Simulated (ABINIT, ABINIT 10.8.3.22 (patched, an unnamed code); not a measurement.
**AlN (F-43m): one start, several treatments of the self-energy**

Wanted: the gap of AlN (F-43m) under several approximations, with cost.

Main program and level: ABINIT 10.8.3.22 (patched build); PBE and many-body steps on it, plane waves.

Most raw output is cut from this account.

**1. Set-up**

Symmetry: F-43m, No. 216, cubic system. Conventional cell: a = 4.368 Å, b = 4.368 Å, c = 4.368 Å, α = 90.00°, β = 90.00°, γ = 90.00°. Nearest to Al lie 4 N at 1.89 Å. N has 4 Al at 1.89 Å nearest. Farther neighbours and most contacts between anions are not listed.

The cell and positions are those that the Materials Project relaxed with its own functionals (PBE, PBE+U or r2SCAN), kept fixed. This is not the form that AlN usually takes at ambient conditions.

**2. Empty states on the mesh, 6×6×6 mesh, 72 bands**

This step: ABINIT 10.8.3.22 (patched build); DFT, PBE, plane waves, norm-conserving pseudopotentials.

The sums over transitions need many empty states on a uniform mesh; this step solves for them.

The input, run.abi:

```
acell 3*1.0 Angstrom
rprim 
  -0.000000000000 2.183993559600 2.183993559600
  2.183993559600 -0.000000000000 2.183993559600
  2.183993559600 2.183993559600 -0.000000000000
ntypat 2
znucl 13 7
natom 2
typat 1 2
xred 
  0.000000000000 0.000000000000 0.000000000000
  0.750000000000 0.750000000000 0.750000000000
pp_dirpath "pseudos"
pseudos "Al.upf, N.upf"
ecut 36
ngkpt 6 6 6
nshiftk 1
shiftk 0 0 0
kptopt 1
chksymbreak 0
iscf -2
irdden 1
istwfk *1
nband 72
nbdbuf 6
tolwfr 1e-09
nstep 60
prtvol 0
indata_prefix "in"
outdata_prefix "out"
tmpdata_prefix "tmp"
```

Started as:

```
$ abinit run.abi > log
```

Wall time 38 s (1 MPI rank of Intel Xeon Platinum 8259CL at 2.50GHz (Skylake/Cascade Lake), shared host); peak memory 0.08 GiB.

This step gave:

| Property | Result |
| --- | --- |
| gap | 3.325 eV |
| k of the valence top | 0, 0, 0 |
| k of the conduction bottom | 0.5, 0.5, 0 |
| least direct gap | 4.192 eV |
| k points computed | 16 |
| lowest point of the top converged band, above the valence top | 106.1802 eV |

On this mesh the gap is 3.325 eV.

The density comes from a self-consistent run that is not shown.

**3. Screening, 6×6×6 mesh, 29 bands, screening to 141.5 eV**

The RPA dielectric matrix is built and inverted for each q.

This step: RPA screening on PBE, plane waves, norm-conserving pseudopotentials.

run.abi, as its differences from that of step 2:

```diff
@@ -20,10 +20,11 @@
 chksymbreak 0
-iscf -2
-irdden 1
 istwfk *1
-nband 72
-nbdbuf 6
-tolwfr 1e-09
-nstep 60
-prtvol 0
+occopt 1
+irdwfk 1
+optdriver 3
+nband 29
+ecuteps 5.2
+inclvkb 2
+awtr 1
+symchi 1
 indata_prefix "in"
```

Started as:

```
$ abinit run.abi > log
```

It took 31 s on 1 MPI rank; peak memory 0.18 GiB.

This step gave:

| Quantity | Value |
| --- | --- |
| ε∞ with local fields, on this mesh, along the program's q direction | 4.369 |
| the same without local fields | 4.793 |
| plasma frequency | 23.01 eV |
| plane waves in the screening matrix | 65 |

Local fields lower ε∞ by 9 %.

**4. G0W0, Godby-Needs plasmon pole**

The self-energy is evaluated for the states that the input lists, and the levels follow from it, in one-shot runs by the linearised quasiparticle equation.

This step: G0W0 on PBE, plane waves, norm-conserving pseudopotentials.

run.abi, as its differences from that of step 3:

```diff
@@ -23,8 +23,17 @@
 irdwfk 1
-optdriver 3
+optdriver 4
 nband 29
+gwcalctyp 0
+ecutsigx 36
+symsigma 1
+nkptgw 2
+kptgw 
+  0.0000000000 0.0000000000 0.0000000000
+  0.5000000000 0.5000000000 0.0000000000
+bdgw 
+  2 8
+  3 6
 ecuteps 5.2
-inclvkb 2
-awtr 1
-symchi 1
+irdscr 1
+ppmodel 1
 indata_prefix "in"
```

Started as:

```
$ abinit run.abi > log
```

Run time: 5.6 s. Hardware: 1 MPI rank; peak memory 0.18 GiB.

Numbers from this step:

```
G0W0 gap on the points computed              : 4.275 eV
starting gap on the mesh                     : 3.325 eV
k of the valence top                         : 0, 0, 0
k of the conduction bottom                   : 0.5, 0.5, 0
Z at the valence top                         : 0.791
Z at the conduction bottom                   : 0.837
least direct G0W0 gap on the computed points : 5.441 eV
```

The gap on the mesh goes from 3.32 eV to 4.27 eV, a correction of +0.95 eV.

**5. G0W0, Hybertsen-Louie plasmon pole**

run.abi, as its differences from that of step 4:

```diff
@@ -37,3 +37,3 @@
 irdscr 1
-ppmodel 1
+ppmodel 2
 indata_prefix "in"
```

Started as:

```
$ abinit run.abi > log
```

Wall time 6.1 s (1 MPI rank); peak memory 0.18 GiB.

Numbers from this step:

| Item | Value |
| --- | --- |
| G0W0 gap on the points computed | 4.327 eV |
| starting gap on the mesh | 3.325 eV |
| k of the valence top | 0, 0, 0 |
| k of the conduction bottom | 0.5, 0.5, 0 |
| Z at the valence top | 0.832 |
| Z at the conduction bottom | 0.861 |
| least direct G0W0 gap on the computed points | 5.440 eV |

Against G0W0 in ABINIT (6×6×6 mesh, 29 bands, screening to 141.5 eV, Godby-Needs plasmon pole), the gap moves by +0.052 eV.

**6. G0W0, Engel-Farid plasmon pole**

run.abi, as its differences from that of step 5:

```diff
@@ -37,3 +37,3 @@
 irdscr 1
-ppmodel 2
+ppmodel 4
 indata_prefix "in"
```

Started as:

```
$ abinit run.abi > log
```

Elapsed: 4.4 s, on 1 MPI rank; peak memory 0.18 GiB.

Numbers from this step:

```yaml
g0w0_gap_on_the_points_computed: 4.275 eV
starting_gap_on_the_mesh: 3.325 eV
k_of_the_valence_top: 0, 0, 0
k_of_the_conduction_bottom: 0.5, 0.5, 0
least_direct_g0w0_gap_on_the_computed_points: 5.472 eV
```

Against G0W0 in ABINIT (6×6×6 mesh, 29 bands, screening to 141.5 eV, Godby-Needs plasmon pole), the gap moves by +0.000 eV.

**7. One-shot COHSEX**

This step: one-shot COHSEX on PBE, plane waves, norm-conserving pseudopotentials.

run.abi, as its differences from that of step 6:

```diff
@@ -25,3 +25,3 @@
 nband 29
-gwcalctyp 0
+gwcalctyp 7
 ecutsigx 36
@@ -37,3 +37,2 @@
 irdscr 1
-ppmodel 4
 indata_prefix "in"
```

Started as:

```
$ abinit run.abi > log
```

Run time: 3 s. Hardware: 1 MPI rank; peak memory 0.13 GiB.

Numbers from this step:

| Quantity | Value |
| --- | --- |
| quasiparticle gap on the points computed | 5.427 eV |
| starting gap on the mesh | 3.325 eV |
| k of the valence top | 0, 0, 0 |
| k of the conduction bottom | 0.5, 0.5, 0 |
| least direct quasiparticle gap on the computed points | 6.666 eV |

Against G0W0 in ABINIT (6×6×6 mesh, 29 bands, screening to 141.5 eV, Godby-Needs plasmon pole), the gap moves by +1.152 eV.

**8. Screening, 6×6×6 mesh, 29 bands, screening to 141.5 eV**

This step: RPA screening on PBE, plane waves, norm-conserving pseudopotentials.

run.abi, as its differences from that of step 7:

```diff
@@ -23,16 +23,14 @@
 irdwfk 1
-optdriver 4
+optdriver 3
 nband 29
-gwcalctyp 7
-ecutsigx 36
-symsigma 1
-nkptgw 2
-kptgw 
-  0.0000000000 0.0000000000 0.0000000000
-  0.5000000000 0.5000000000 0.0000000000
-bdgw 
-  2 8
-  3 6
 ecuteps 5.2
-irdscr 1
+inclvkb 2
+awtr 1
+symchi 1
+gwcalctyp 2
+nfreqre 16
+freqremax 40 eV
+nfreqim 8
+spmeth 1
+nomegasf 120
 indata_prefix "in"
```

Started as:

```
$ abinit run.abi > log
```

Run time: 33 s. Hardware: 1 MPI rank; peak memory 0.19 GiB.

This step gave:

```
ε∞ with local fields, on this mesh, along the program's q direction : 4.375
the same without local fields                                       : 4.801
plasma frequency                                                    : 23.01 eV
plane waves in the screening matrix                                 : 65
```

**9. G0W0, contour deformation**

This step: G0W0 on PBE, plane waves, norm-conserving pseudopotentials.

run.abi, as its differences from that of step 8:

```diff
@@ -23,14 +23,16 @@
 irdwfk 1
-optdriver 3
+optdriver 4
 nband 29
+gwcalctyp 2
+ecutsigx 36
+symsigma 1
+nkptgw 2
+kptgw 
+  0.0000000000 0.0000000000 0.0000000000
+  0.5000000000 0.5000000000 0.0000000000
+bdgw 
+  2 8
+  3 6
 ecuteps 5.2
-inclvkb 2
-awtr 1
-symchi 1
-gwcalctyp 2
-nfreqre 16
-freqremax 40 eV
-nfreqim 8
-spmeth 1
-nomegasf 120
+irdscr 1
 indata_prefix "in"
```

Started as:

```
$ abinit run.abi > log
```

It took 4.7 s on 1 MPI rank; peak memory 0.2 GiB.

Numbers from this step:

```
G0W0 gap on the points computed              : 4.316 eV
starting gap on the mesh                     : 3.325 eV
k of the valence top                         : 0, 0, 0
k of the conduction bottom                   : 0.5, 0.5, 0
least direct G0W0 gap on the computed points : 5.482 eV
```

Against G0W0 in ABINIT (6×6×6 mesh, 29 bands, screening to 141.5 eV, Godby-Needs plasmon pole), the gap moves by +0.041 eV.

**10. Side by side**

Times are wall times on 1 MPI rank of Intel Xeon Platinum 8259CL at 2.50GHz (Skylake/Cascade Lake), shared host, good to a factor of about two. A run's time includes the screening step that it read.

```
                               run   mesh  bands  screening cutoff (eV)  DFT gap (eV)  gap on the mesh (eV)  direct (eV)  ε∞ used  time
    G0W0, Godby-Needs plasmon pole  6×6×6     29                  141.5         3.325                 4.275        5.441     4.37  37 s
G0W0, Hybertsen-Louie plasmon pole  6×6×6     29                  141.5         3.325                 4.327        5.440     4.37  37 s
    G0W0, Engel-Farid plasmon pole  6×6×6     29                  141.5         3.325                 4.275        5.472     4.37  36 s
                   one-shot COHSEX  6×6×6     29                  141.5         3.325                 5.427        6.666     4.37  34 s
         G0W0, contour deformation  6×6×6     29                  141.5         3.325                 4.316        5.482     4.38  38 s
```

**11. Summary of results**

- G0W0, Godby-Needs plasmon pole: 4.275 eV
- G0W0, Hybertsen-Louie plasmon pole: 4.327 eV
- G0W0, Engel-Farid plasmon pole: 4.275 eV
- one-shot COHSEX: 5.427 eV
- G0W0, contour deformation: 4.316 eV
- known limits: not at the basis limit

In words: G0W0, Hybertsen-Louie plasmon pole: +0.052 eV against G0W0, Godby-Needs plasmon pole. G0W0, Engel-Farid plasmon pole: no change against G0W0, Godby-Needs plasmon pole. One-shot COHSEX: +1.152 eV against G0W0, Godby-Needs plasmon pole. G0W0, contour deformation: +0.041 eV against G0W0, Godby-Needs plasmon pole. Static COHSEX lies above G0W0: it lacks the factor Z and overstates the Coulomb hole of the filled states. Bands and cutoff are finite, so the gap is not at the basis limit. The miss can reach some tenths of an eV and take either sign; the mesh is an error of its own. In the G0W0 runs levels were corrected at 2 k points alone, so a gap called «on the mesh» is the least over those, and an edge elsewhere would be missed.

[Paths, hosts, dates, memory and timing lines, banners, echoed tables and standing remarks are left out of the program output.]

[Logs are printed without paths, hosts, clocks, repeated set-up lines and the standing remarks that a program may print on its own settings, such as how far it seeks lower states.]

[Runs of the session that timed out or met a known fault of the program may be left out.]

[Hosts, paths, dates, database ids (printed as entryN), source tags and the programs' standing remarks are cut or masked in the printed files.]

[G0W0 gaps are taken among the corrected bands and points alone; a level outside them can change the order at an edge.]

[Where the unnamed code stands beside ABINIT at settings called matched, ABINIT's density can come from a denser mesh and the files from another edition; pairs whose starting gaps differed by over 0.03 eV were left out, so agreement reads better than it is.]
